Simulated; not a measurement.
# AgBr: band edges against volume, part 2 of 4

Wanted: the band edges of AgBr over a range of volumes. The cell was relaxed beforehand at this level; its volume lies 8.0 % under that of the starting entry.

DFT LDA, scalar-relativistic, plane waves, PAW.

So far, gap on the ground-state mesh (eV): step 2 (tighter thresholds) 0.382; step 3 (another volume, V/V0 1.06) 0.375.

The database entry behind the starting cell differs from later determinations by our own check (about 0.6 % short of the room-temperature cell), so it need not match the best structure at ambient conditions.

## 4. Band mesh and path, band mesh 14×14×14, V/V0 1.06

Transport needs the bands over the whole zone. They are solved at fixed density on 14×14×14 points, with empty bands.

Input file input.yaml:

```yaml
crystal:
  lattice:
    - [0.0, 2.8466607352, 2.8466607352]
    - [2.8466607352, 0.0, 2.8466607352]
    - [2.8466607352, 2.8466607352, 0.0]
  atoms:
    - { symbol: Ag, position: [0.0, 0.0, 0.0] }
    - { symbol: Br, position: [0.5, 0.5, 0.5] }
kpoints:
  mp_grid: { grid: [10, 10, 10] }
  band_path:
    path:
      - [[0.0, 0.0, 0.0], [0.5, 0.0, 0.5], [0.625, 0.25, 0.625]]
      - [[0.375, 0.375, 0.75], [0.0, 0.0, 0.0], [0.5, 0.5, 0.5], [0.5, 0.25, 0.75], [0.5, 0.0, 0.5]]
    npoints: 8
hamiltonian:
  xc: lda
scf:
  occupations: { method: gaussian, width: 0.01 }
  n_extra_bands: 8
output:
  eigenvalues: true
  boltztrap: { nscf_kmesh: [14, 14, 14] }
checkpoint:
  read: start.run
  write: ck
  compress: false
  write_wavefunctions: false
  write_every: 100000
```

Started as:

```
dft run input.yaml --threads 4 --pin off --max-ram 8192MiB --backend cpu --events-out ev --progress --plain --runs-dir out
```

Numbers of over 12 decimals in the logs are rounded to 6 here.

The program printed:

```text
[...]
Crystal: 2 atoms, lattice volume = 46.136 Å³
Basis set: ecut = 420 eV, 893 PW (Γ)
Bands: 21, of which v1, the nominal top of the filled ones, is band 13 counted from 1 (12 counted from 0)
Symmetry: 48 space group operations
[...]
k-points: 47 of 1000
[...]
Stability of the state it starts from, as read at its close in the unpolarized treatment: not read negative (Ritz values of 1 − χ₀K, real part plus size of imaginary part, from 1.1 to 2.5, by its mixing steps under the symmetry group of the SCF that read it)
[...]
SCF iter   2: F=-10152.444232 eV  HF=-10152.444232 eV  |F-HF|=6.95e-10  |Δ(HF+E_count)|=   8.01e-9  Δρ=2.30e-6  dr2=1.06e-9  ethr=2.34e-11  ⟨swp⟩=5.1  Hψ=3206  notcnv=0
SCF 1 converged in 2 iterations: F = -10152.444232 eV  dr2 = 1.06e-9
[...]
NSCF: frozen V_eff on 50 k-points
[...]
SCF converged after 2 iterations
Free energy (F): -10152.444232 eV
[...]
Internal energy: -10152.444232 eV  (E = F + TS)
E sigma→0 (E₀):  -10152.444232 eV
Fermi energy:    8.488756 eV
[...]
--- Band table (eV; the first three rows and the last of 47) ---
  k-point 0: bands = [... 9 lower, 5.3372, 6.2783, 6.2783, 6.2783, 8.6759, 18.1495, 18.1495, 18.1495, ... 4 higher]
  k-point 1: bands = [... 9 lower, 5.3676, 5.9508, 6.6193, 6.6193, 9.3145, 17.0548, 17.9268, 17.9268, ... 4 higher]
  k-point 2: bands = [... 9 lower, 5.4489, 5.8208, 7.2000, 7.2000, 10.4536, 15.7706, 16.9276, 16.9276, ... 4 higher]
  k-point 46: bands = [... 9 lower, 5.7963, 5.8431, 5.8857, 6.5948, 11.5759, 15.5366, 15.6918, 16.1715, ... 4 higher]
```

Elapsed: 1.8 s, on 4 threads of Arm Neoverse V1, shared host; peak memory 0.32 GiB; 6.2 s of CPU time.

The electronic bands at the labelled points (eV, zero at the Fermi level of the run; v1 is the highest filled band, c1 the lowest empty one):

```
    point     v4     v3     v2     v1    c1    c2
        Γ  -3.15  -2.21  -2.21  -2.21  0.19  9.66
  halfway  -3.07  -2.15  -2.15  -1.97  2.94  6.29
        X  -2.98  -2.70  -2.70  -2.59  1.10  6.71
  halfway  -2.72  -2.65  -2.44  -2.30  1.55  6.71
        U  -2.76  -2.52  -2.34  -1.48  2.54  6.48
jump to K  -2.76  -2.52  -2.34  -1.48  2.54  6.48
  halfway  -2.89  -2.39  -2.07  -0.41  3.44  6.09
        Γ  -3.15  -2.21  -2.21  -2.21  0.19  9.66
  halfway  -2.99  -2.64  -1.00  -1.00  2.49  6.79
        L  -2.82  -2.46  -0.19  -0.19  3.24  6.33
  halfway  -2.81  -2.52  -1.47  -0.86  4.14  4.82
        W  -2.69  -2.60  -2.60  -1.86  3.45  6.74
  halfway  -2.70  -2.70  -2.65  -2.09  2.02  6.80
        X  -2.98  -2.70  -2.70  -2.59  1.10  6.71
```

The electronic bands as a text plot (rows in eV, shown from -5.8 to 4.6 only):

```
    4.4 |                   ++++                     ++
    3.9 |                                           +  +
    3.5 |                  +    +                 ++    ++++
    3.1 |     ++                             +++++          +
    2.6 |    +  ++        +      ++         +
    2.2 |                +                                   +
    1.8 |         +     +                  +                  +
    1.3 |  ++      ++ ++           ++                          ++
    0.9 |            +                   ++
    0.5 | +                          +  +
    0.1 |+                            ++
   -0.4 |                   *****              *******
   -0.8 |                  *     **         ***     * *
   -1.2 |                          **      *         * *
   -1.7 |                **              **           ******
   -2.1 |**********    **   *************               *   ***
   -2.5 |         ********************  *************************
   -3.0 |*************************************************   ****
   -3.4 | *************            ***  ***                     *
   -3.8 |              **       *****      *                 ***
   -4.2 |  **           ***********        *****      ********
   -4.7 |    ***   ******** ****            *   ******* *********
   -5.1 |       ***        ******            **       **
   -5.5 |                                      *******
         Γ           X  U|K            Γ         L        W     X
```

The path shows an indirect gap of 0.38 eV (valence top at L, conduction bottom at Γ). The least direct gap is 2.40 eV.

## 5. Curvature at the band edges, V/V0 1.06

Central differences along 13 directions give the curvature at each extremum. Two step lengths are used, which the caption names.

input.yaml, the sections that differ from step 4:

```yaml
kpoints:
  mp_grid: { grid: [10, 10, 10] }
output:
  eigenvalues: true
  eigenstates:
    kpoints:
      - [0.0, 0.0, 0.0]
      - [0.0, 0.003624481, 0.003624481]
      - [0.003624481, 0.0, 0.003624481]
      - [0.003624481, 0.003624481, 0.0]
      - [0.002562895, 0.002562895, 0.00512579]
      - [-0.002562895, 0.002562895, 0.0]
      - [0.002562895, 0.00512579, 0.002562895]
      - [-0.002562895, 0.0, 0.002562895]
      [... 151 more points cut here ...]
# crystal, hamiltonian, scf, checkpoint: as in step 4
```

The program printed:

```text
[...]
Crystal: 2 atoms, lattice volume = 46.136 Å³
Basis set: ecut = 420 eV, 893 PW (Γ)
Bands: 21, of which v1, the nominal top of the filled ones, is band 13 counted from 1 (12 counted from 0)
Symmetry: 48 space group operations
[...]
k-points: 47 of 1000
[...]
SCF iter   2: F=-10152.444232 eV  HF=-10152.444232 eV  |F-HF|=6.95e-10  |Δ(HF+E_count)|=   8.01e-9  Δρ=2.30e-6  dr2=1.06e-9  ethr=2.34e-11  ⟨swp⟩=5.1  Hψ=3206  notcnv=0
SCF 1 converged in 2 iterations: F = -10152.444232 eV  dr2 = 1.06e-9
[...]
SCF converged after 2 iterations
Free energy (F): -10152.444232 eV
[...]
Internal energy: -10152.444232 eV  (E = F + TS)
E sigma→0 (E₀):  -10152.444232 eV
Fermi energy:    8.488756 eV
[...]
--- Band table (eV; the first three rows and the last of 47) ---
  k-point 0: bands = [... 9 lower, 5.3372, 6.2783, 6.2783, 6.2783, 8.6759, 18.1495, 18.1495, 18.1495, ... 4 higher]
  k-point 1: bands = [... 9 lower, 5.3676, 5.9508, 6.6193, 6.6193, 9.3145, 17.0548, 17.9268, 17.9268, ... 4 higher]
  k-point 2: bands = [... 9 lower, 5.4489, 5.8208, 7.2000, 7.2000, 10.4536, 15.7706, 16.9276, 16.9276, ... 4 higher]
  k-point 46: bands = [... 9 lower, 5.7963, 5.8431, 5.8857, 6.5948, 11.5759, 15.5366, 15.6918, 16.1715, ... 4 higher]
```

Elapsed: 2 s, on 4 threads; peak memory 0.33 GiB; 7.2 s of CPU time.

Numbers from this step:

```
gap                             : 0.3749 eV
least direct gap at the extrema : 2.398 eV
```

Principal masses from central differences at 0.008 and 0.03 1/Å; none where several bands meet, where no mass tensor could be fitted or where the gap at the point is too small for a parabola. Band extrema:

```
      band  point  k1    k2    k3  valleys in the zone  degeneracy  E - E_VBM (eV)  direct gap there (eV)  m1 (m_e)  m2 (m_e)  m3 (m_e)  DOS mass of one valley (m_e)  conductivity mass (m_e)  non-parabolicity (1/eV)
conduction      Γ   0     0     0                    1           1          0.3749                  2.398     0.174     0.174     0.174                         0.174                    0.174                        -
conduction      X   0  -0.5  -0.5                    3           1           1.292                  3.698     0.298     0.298     0.456                         0.344                    0.337                        -
   valence      L   0     0  -0.5                    4           2               0                   3.43         -         -         -                             -                        -                        -
```

Cartesian directions of the cell. Directional masses, by row:

```
      band  point  branch from the edge  offset from the edge (eV)  m along 100 (m_e)  m along 010 (m_e)  m along 001 (m_e)  m along 110 (m_e)  m along 101 (m_e)  m along 011 (m_e)  m along 111 (m_e)
conduction      Γ                     1                          0              0.174              0.174              0.174              0.174              0.174              0.174              0.174
conduction      X                     1                          0              0.456              0.298              0.298              0.361              0.361              0.298              0.337
   valence      L                     1                          0               4.08               4.08               4.08              0.928              0.835              0.835              0.554
   valence      L                     2                          0              0.262              0.262              0.262              0.484              0.265              0.265              0.349
```

Band alignment, in eV, zero at the valence-band maximum:

```
              energy (eV)
conduction Γ         0.38
conduction X         1.29
   valence L         0.00
   valence L         0.00
```

At V/V0 = 1.06 the gap is 0.37 eV, from L to Γ.

## 6. Another volume, V/V0 1.03

The next volume of the series.

The cell differs from the one that the last finished run ended in (a 4.026 → 3.987 Å, b 4.026 → 3.987 Å, c 4.026 → 3.987 Å).

Input file input.yaml:

```yaml
crystal:
  lattice:
    - [0.0, 2.8195480331, 2.8195480331]
    - [2.8195480331, 0.0, 2.8195480331]
    - [2.8195480331, 2.8195480331, 0.0]
  atoms:
    - { symbol: Ag, position: [0.0, 0.0, 0.0] }
    - { symbol: Br, position: [0.5, 0.5, 0.5] }
kpoints:
  mp_grid: { grid: [10, 10, 10] }
hamiltonian:
  xc: lda
scf:
  occupations: { method: gaussian, width: 0.02 }
output:
  forces: true
  stress: true
  eigenvalues: true
```

The program printed:

```text
[...]
Crystal: 2 atoms, lattice volume = 44.830 Å³
Basis set: ecut = 420 eV, 893 PW (Γ)
Bands: 17, of which v1, the nominal top of the filled ones, is band 13 counted from 1 (12 counted from 0)
Symmetry: 48 space group operations
[...]
k-points: 47 of 1000
[...]
--- Band table (eV; the first three rows and the last of 47) ---
  k-point 0: bands = [... 9 lower, 5.7079, 6.6773, 6.6773, 6.6773, 9.1834, 18.6516, 18.6516, 18.6516]
  k-point 1: bands = [... 9 lower, 5.7399, 6.3480, 7.0364, 7.0364, 9.8355, 17.5386, 18.4384, 18.4384]
  k-point 2: bands = [... 9 lower, 5.8270, 6.2186, 7.6460, 7.6460, 10.9952, 16.2604, 17.4381, 17.4381]
  k-point 46: bands = [... 9 lower, 6.2114, 6.2364, 6.2876, 7.0097, 12.1044, 16.0271, 16.2307, 16.7095]
[key lines of the parts left out:]
SCF converged after 6 iterations
Free energy (F): -10152.464352 eV
Fermi energy:    8.996362 eV
P = ⅓ Tr σ = -1.7311 GPa (-17.311 kbar)
```

Elapsed: 0.76 s, on 4 threads; peak memory 0.32 GiB.

The run ends at a pressure of -1.73 GPa.

## 7. Band mesh and path, band mesh 14×14×14, V/V0 1.03

input.yaml, the sections that differ from step 6:

```yaml
kpoints:
  mp_grid: { grid: [10, 10, 10] }
  band_path:
    path:
      - [[0.0, 0.0, 0.0], [0.5, 0.0, 0.5], [0.625, 0.25, 0.625]]
      - [[0.375, 0.375, 0.75], [0.0, 0.0, 0.0], [0.5, 0.5, 0.5], [0.5, 0.25, 0.75], [0.5, 0.0, 0.5]]
    npoints: 8
scf:
  occupations: { method: gaussian, width: 0.01 }
  n_extra_bands: 8
output:
  eigenvalues: true
  boltztrap: { nscf_kmesh: [14, 14, 14] }
checkpoint:
  read: start.run
  write: ck
  compress: false
  write_wavefunctions: false
  write_every: 100000
# crystal, hamiltonian: as in step 6
```

The program printed:

```text
[...]
Crystal: 2 atoms, lattice volume = 44.830 Å³
Basis set: ecut = 420 eV, 893 PW (Γ)
Bands: 21, of which v1, the nominal top of the filled ones, is band 13 counted from 1 (12 counted from 0)
Symmetry: 48 space group operations
[...]
k-points: 47 of 1000
[...]
--- Band table (eV; the first three rows and the last of 47) ---
  k-point 0: bands = [... 9 lower, 5.7078, 6.6773, 6.6773, 6.6773, 9.1834, 18.6516, 18.6516, 18.6516, ... 4 higher]
  k-point 1: bands = [... 9 lower, 5.7398, 6.3480, 7.0364, 7.0364, 9.8355, 17.5386, 18.4384, 18.4384, ... 4 higher]
  k-point 2: bands = [... 9 lower, 5.8269, 6.2185, 7.6459, 7.6459, 10.9952, 16.2604, 17.4381, 17.4381, ... 4 higher]
  k-point 46: bands = [... 9 lower, 6.2113, 6.2363, 6.2875, 7.0096, 12.1044, 16.0271, 16.2307, 16.7095, ... 4 higher]
[key lines of the parts left out:]
SCF converged after 2 iterations
Free energy (F): -10152.464352 eV
Fermi energy:    8.995507 eV
```

Run time: 1.8 s. Hardware: 4 threads; peak memory 0.32 GiB.

## 8. Effective masses, V/V0 1.03

input.yaml, the sections that differ from step 7:

```yaml
kpoints:
  mp_grid: { grid: [10, 10, 10] }
output:
  eigenvalues: true
  eigenstates:
    kpoints:
      - [0.0, 0.0, 0.0]
      - [0.0, 0.00358996, 0.00358996]
      - [0.00358996, 0.0, 0.00358996]
      - [0.00358996, 0.00358996, 0.0]
      - [0.002538485, 0.002538485, 0.00507697]
      - [-0.002538485, 0.002538485, 0.0]
      - [0.002538485, 0.00507697, 0.002538485]
      - [-0.002538485, 0.0, 0.002538485]
      [... 151 more points cut here ...]
# crystal, hamiltonian, scf, checkpoint: as in step 7
```

The program printed:

```text
[...]
Crystal: 2 atoms, lattice volume = 44.830 Å³
Basis set: ecut = 420 eV, 893 PW (Γ)
Bands: 21, of which v1, the nominal top of the filled ones, is band 13 counted from 1 (12 counted from 0)
Symmetry: 48 space group operations
[...]
k-points: 47 of 1000
[...]
--- Band table (eV; the first three rows and the last of 47) ---
  k-point 0: bands = [... 9 lower, 5.7078, 6.6773, 6.6773, 6.6773, 9.1834, 18.6516, 18.6516, 18.6516, ... 4 higher]
  k-point 1: bands = [... 9 lower, 5.7398, 6.3480, 7.0364, 7.0364, 9.8355, 17.5386, 18.4384, 18.4384, ... 4 higher]
  k-point 2: bands = [... 9 lower, 5.8269, 6.2185, 7.6459, 7.6459, 10.9952, 16.2604, 17.4381, 17.4381, ... 4 higher]
  k-point 46: bands = [... 9 lower, 6.2113, 6.2363, 6.2875, 7.0096, 12.1044, 16.0271, 16.2307, 16.7095, ... 4 higher]
[key lines of the parts left out:]
SCF converged after 2 iterations
Free energy (F): -10152.464352 eV
Fermi energy:    8.995507 eV
```

It took 2 s on 4 threads; peak memory 0.32 GiB.

At V/V0 = 1.03 the gap is 0.38 eV, from L to Γ, against 0.37 eV (L to Γ) at 1.06.

## 9. Another volume, V/V0 0.97

The next volume of the series.

The cell differs from the one that the last finished run ended in (a 3.987 → 3.908 Å, b 3.987 → 3.908 Å, c 3.987 → 3.908 Å).

Input file input.yaml:

```yaml
crystal:
  lattice:
    - [0.0, 2.7637006502, 2.7637006502]
    - [2.7637006502, 0.0, 2.7637006502]
    - [2.7637006502, 2.7637006502, 0.0]
  atoms:
    - { symbol: Ag, position: [0.0, 0.0, 0.0] }
    - { symbol: Br, position: [0.5, 0.5, 0.5] }
kpoints:
  mp_grid: { grid: [10, 10, 10] }
hamiltonian:
  xc: lda
scf:
  occupations: { method: gaussian, width: 0.02 }
output:
  forces: true
  stress: true
  eigenvalues: true
```

The program printed:

```text
[...]
Crystal: 2 atoms, lattice volume = 42.219 Å³
Basis set: ecut = 420 eV, 869 PW (Γ)
Bands: 17, of which v1, the nominal top of the filled ones, is band 13 counted from 1 (12 counted from 0)
Symmetry: 48 space group operations
[...]
k-points: 47 of 1000
[...]
--- Band table (eV; the first three rows and the last of 47) ---
  k-point 0: bands = [... 9 lower, 6.5093, 7.5543, 7.5543, 7.5543, 10.3110, 19.7502, 19.7502, 19.7502]
  k-point 1: bands = [... 9 lower, 6.5431, 7.2190, 7.9501, 7.9501, 10.9903, 18.5888, 19.5521, 19.5521]
  k-point 2: bands = [... 9 lower, 6.6433, 7.0846, 8.6220, 8.6220, 12.1899, 17.3252, 18.5501, 18.5501]
  k-point 46: bands = [... 9 lower, 7.0912, 7.1155, 7.1599, 7.9118, 13.2615, 17.0944, 17.4116, 17.8766]
[key lines of the parts left out:]
SCF converged after 6 iterations
Free energy (F): -10152.463377 eV
Fermi energy:    10.115055 eV
P = ⅓ Tr σ = 2.0893 GPa (20.893 kbar)
```

Run time: 0.77 s. Hardware: 4 threads; peak memory 0.32 GiB; 2.3 s of CPU time.

The run ends at a pressure of 2.09 GPa.

## 10. Bands over the whole zone, band mesh 16×16×16, V/V0 0.97

input.yaml, the sections that differ from step 9:

```yaml
kpoints:
  mp_grid: { grid: [10, 10, 10] }
  band_path:
    path:
      - [[0.0, 0.0, 0.0], [0.5, 0.0, 0.5], [0.625, 0.25, 0.625]]
      - [[0.375, 0.375, 0.75], [0.0, 0.0, 0.0], [0.5, 0.5, 0.5], [0.5, 0.25, 0.75], [0.5, 0.0, 0.5]]
    npoints: 8
scf:
  occupations: { method: gaussian, width: 0.01 }
  n_extra_bands: 8
output:
  eigenvalues: true
  boltztrap: { nscf_kmesh: [16, 16, 16] }
checkpoint:
  read: start.run
  write: ck
  compress: false
  write_wavefunctions: false
  write_every: 100000
# crystal, hamiltonian: as in step 9
```

The program printed:

```text
[...]
Crystal: 2 atoms, lattice volume = 42.219 Å³
Basis set: ecut = 420 eV, 869 PW (Γ)
Bands: 21, of which v1, the nominal top of the filled ones, is band 13 counted from 1 (12 counted from 0)
Symmetry: 48 space group operations
[...]
k-points: 47 of 1000
[...]
--- Band table (eV; the first three rows and the last of 47) ---
  k-point 0: bands = [... 9 lower, 6.5092, 7.5543, 7.5543, 7.5543, 10.3110, 19.7502, 19.7502, 19.7502, ... 4 higher]
  k-point 1: bands = [... 9 lower, 6.5430, 7.2190, 7.9501, 7.9501, 10.9903, 18.5888, 19.5521, 19.5521, ... 4 higher]
  k-point 2: bands = [... 9 lower, 6.6432, 7.0845, 8.6220, 8.6220, 12.1899, 17.3252, 18.5501, 18.5501, ... 4 higher]
  k-point 46: bands = [... 9 lower, 7.0912, 7.1153, 7.1598, 7.9117, 13.2615, 17.0944, 17.4116, 17.8766, ... 4 higher]
[key lines of the parts left out:]
SCF converged after 2 iterations
Free energy (F): -10152.463377 eV
Fermi energy:    10.114232 eV
```

Elapsed: 2 s, on 4 threads; peak memory 0.32 GiB; 7 s of CPU time.

The electronic bands at the labelled points (eV, zero at the Fermi level of the run; v1 is the highest filled band, c1 the lowest empty one):

```
    point     v4     v3     v2     v1    c1    c2
        Γ  -3.60  -2.56  -2.56  -2.56  0.20  9.64
  halfway  -3.50  -2.45  -2.45  -2.20  3.11  6.30
        X  -3.39  -3.05  -3.05  -2.86  0.89  6.55
  halfway  -3.07  -3.00  -2.73  -2.65  1.38  6.57
        U  -3.12  -2.85  -2.63  -1.72  2.45  6.46
jump to K  -3.12  -2.85  -2.63  -1.72  2.45  6.46
  halfway  -3.29  -2.70  -2.36  -0.47  3.62  6.09
        Γ  -3.60  -2.56  -2.56  -2.56  0.20  9.64
  halfway  -3.41  -3.00  -1.16  -1.16  2.59  6.78
        L  -3.19  -2.78  -0.20  -0.20  2.97  6.16
  halfway  -3.19  -2.85  -1.67  -1.01  4.24  4.68
        W  -3.00  -2.96  -2.96  -2.17  3.58  6.76
  halfway  -3.05  -3.02  -2.99  -2.40  1.92  6.67
        X  -3.39  -3.05  -3.05  -2.86  0.89  6.55
```

The electronic bands as a text plot (rows in eV, shown from -6.6 to 4.7 only):

```
    4.4 |                     ++                     ++
    4.0 |                   ++                       + ++
    3.5 |                  +    +                   +    +++
    3.0 |     ++                             +++++++        +
    2.6 |    +  ++        +      ++         +
    2.1 |                +                 +                 +
    1.6 |  ++     +     +          ++                         +
    1.1 |          ++ ++                 ++                    ++
    0.7 | +          +               +  +
    0.2 |+                            ++
   -0.3 |                     ***              ******
   -0.7 |                   **   **          **     **
   -1.2 |                  *                *        ***
   -1.7 |                 *        **      *          * *
   -2.1 |  *******       *      ***  *   **            * ****
   -2.6 |************ *******************       ******  **   ***
   -3.1 |          **************        ************************
   -3.5 |******************   *****************               ***
   -4.0 | *  **********          *****  ***                    **
   -4.5 |  **          ***    *******      **                **
   -4.9 |               ***********          ***     *********
   -5.4 |    ***   ********     *           *   ******  *********
   -5.9 |       ***        *****             **       **
   -6.3 |                                      *******
         Γ           X  U|K            Γ         L        W     X
```

On this path the gap is indirect, 0.39 eV, with the valence top at L and the conduction bottom at Γ. The least direct gap is 2.76 eV.

[end of part 2 of 4]

[Launcher and loader lines and one remark on files are left out of these logs.]

[Logs are printed without paths, hosts, clocks, repeated set-up lines and the standing remarks that a program may print on its own settings, such as how far it seeks lower states.]

[Hosts, paths, dates, database ids (printed as entryN), source tags and the programs' standing remarks are cut or masked in the printed files.]
